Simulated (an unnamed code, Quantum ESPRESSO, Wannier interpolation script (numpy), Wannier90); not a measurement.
## Spin Hall response of ZrRh

How well does ZrRh turn a charge current into a spin current?

Calculated with the unnamed code; PBE, plane waves, spinors with spin–orbit coupling; Wannier interpolation.

Most raw output is cut from this account.

### Step 1. The starting structure

Symmetry: Pm-3m, No. 221, cubic system. Conventional cell: a = 3.255 Å, b = 3.255 Å, c = 3.255 Å, α = 90.00°, β = 90.00°, γ = 90.00°. Zr has 8 Rh at 2.82 Å nearest. Nearest to Rh lie 8 Zr at 2.82 Å. Farther neighbours are not listed.

The cell is taken from the Crystallography Open Database. 

### Step 2. SCF on spinors

A spin Hall current needs spin–orbit coupling here, so the states are spinors from the start. The run fixes the density and the energy scale for the windows of the Wannier step. A path through the zone is solved too, as a test for the model.

The input, input.yaml:

```yaml
crystal:
  lattice:
    - [3.255, 0.0, 0.0]
    - [0.0, 3.255, 0.0]
    - [0.0, 0.0, 3.255]
  atoms:
    - { symbol: Zr, position: [0.5, 0.5, 0.5] }
    - { symbol: Rh, position: [0.0, 0.0, 0.0] }
kpoints:
  mp_grid: { grid: [7, 7, 7] }
  band_path:
    path:
      - [0.0, 0.0, 0.0]
      - [0.0, 0.5, 0.0]
      - [0.5, 0.5, 0.0]
      - [0.0, 0.0, 0.0]
      - [0.5, 0.5, 0.5]
      - [0.0, 0.5, 0.0]
    npoints: 15
scf:
  occupations: { method: fermi_dirac, width: 0.05 }
  n_extra_bands: 25
  max_iter: 120
  lower_state_search: "off"
hamiltonian:
  xc: pbe
  pseudopotentials: { kind: paw_fr, paw: { folder: soft_1 } }
magnetization:
  noncollinear: true
  spin_orbit: true
output:
  write_bands: true
  eigenvalues: true
checkpoint:
  write: ck
```

The run is started by

```sh
> dft run input.yaml --threads 4 --pin off --max-ram 9216MiB --backend cpu --events-out ev --progress --plain --runs-dir out
```

Wall time 3.6 s (4 threads of AMD EPYC 9R14 (Zen 4), shared host); peak memory 0.53 GiB; 13 s of CPU time.

Read from the output:

| Item | Value |
| --- | --- |
| Fermi energy | 18.88 eV |

The run, held to time reversal, converged; its Fermi energy lies at 18.88 eV on this program's zero.

### Step 3. Overlaps and projections

The dense sums are done on a tight-binding model made from this coarse mesh. The frozen window covers the Fermi energy, where the model has to be best; the outer window reaches high to give the trial orbitals states to project on.

Trial orbitals: Zr 5s, Zr 5p, Zr 4d, Rh 5s, Rh 5p and Rh 4d (36 spinor functions). The windows are counted from the Fermi energy of the run before: outer to 37.3 eV above it, frozen to 3.0 eV.

input.yaml, the sections that differ from step 2:

```yaml
kpoints:
  mp_grid: { grid: [7, 7, 7] }
checkpoint:
  read: ck
output:
  wannier:
    kmesh: [4, 4, 4]
    projections:
      - { species: Zr, l: s, shell: 5 }
      - { species: Zr, l: p, shell: 5 }
      - { species: Zr, l: d, shell: 4 }
      - { species: Rh, l: s, shell: 5 }
      - { species: Rh, l: p, shell: 5 }
      - { species: Rh, l: d, shell: 4 }
    seedname: w
    disentanglement: { window: [11.66, 56.15], frozen_window: [11.66, 21.88] }
# crystal, scf, hamiltonian, magnetization: as in step 2
```

It took 8.7 s on 4 threads; peak memory 0.7 GiB.

The run warns that some states missed the solver's threshold; the test on the path below shows whether that reached the model.

The run wrote the overlaps, projections and energies for the next step.

### Step 4. Berry-phase sums

The spin Berry curvature peaks sharply where spin–orbit coupling splits states near the Fermi energy, so the sum is repeated on finer meshes, and a temperature smooths the occupation step.

A script picks the subspace from the projections, lowers the spread by a short descent, and takes spin and orbital operators from the orthonormalised projections. Pairs of states closer than 0.02 eV are damped in the spin and orbital sums (the key broadening serves the optics alone). Meshes are rounded to multiples of the Wannier mesh, and the results are averaged over the point group, which imposes its zeros and equalities. The tops of the windows are set anew from the energies on the Wannier mesh. 

The input, berry.in:

```
seed = w
model = projections
fermi_energy = 18.87606
temperature = 300
threads = 4
electrons = 13
meshes = 32 32 32  64 64 64  96 96 96
reduce_mesh = true
outer_window = 11.66 55.44
frozen_window = 11.66 21.88
subspace_iterations = 15
spread_steps = 150
start = atomic
broadening = 0.2
bands_file = bands.tsv
path = 0 0 0  0 0.5 0  0.5 0.5 0  0 0 0  0.5 0.5 0.5  0 0.5 0
check_window = 1.5
```

The run is started by

```sh
> python berry.py berry.in
```

Elapsed: 47 s, on 4 threads; peak memory 0.43 GiB; 2.6 min of CPU time.

The model misses the run's bands near the Fermi energy by more than 50 meV r.m.s. or 400 meV, so its sums are not taken as properties.

Numbers from this step:

```yaml
least_singular_value_of_the_projections: 0.04389
miss_along_the_path_near_the_fermi_energy_r_m_s: 0.05527 eV
miss_along_the_path_near_the_fermi_energy_largest: 0.2690 eV
```

### Step 5. Outcome

| Property | Result |
| --- | --- |
| Hall conductivities | none obtained |

What this shows: No Hall value is taken from this chain: the model missed its limits, as told above.

[Logs and program files are shortened in this print: banners, set-up blocks, solver, clock and traceback lines can be left out without a mark of their own.]

[Logs are printed without paths, hosts, clocks, repeated set-up lines and the standing remarks that a program may print on its own settings, such as how far it seeks lower states.]

[Hosts, paths, dates, database ids (printed as entryN), source tags and the programs' standing remarks are cut or masked in the printed files.]

[Where a cell is said to come from a database of computed structures, the database is the Materials Project.]

[Lattice constants of own cells that a recipe calls measured were typed without a cited source.]

[This study's Quantum ESPRESSO runs used version 7.5.]
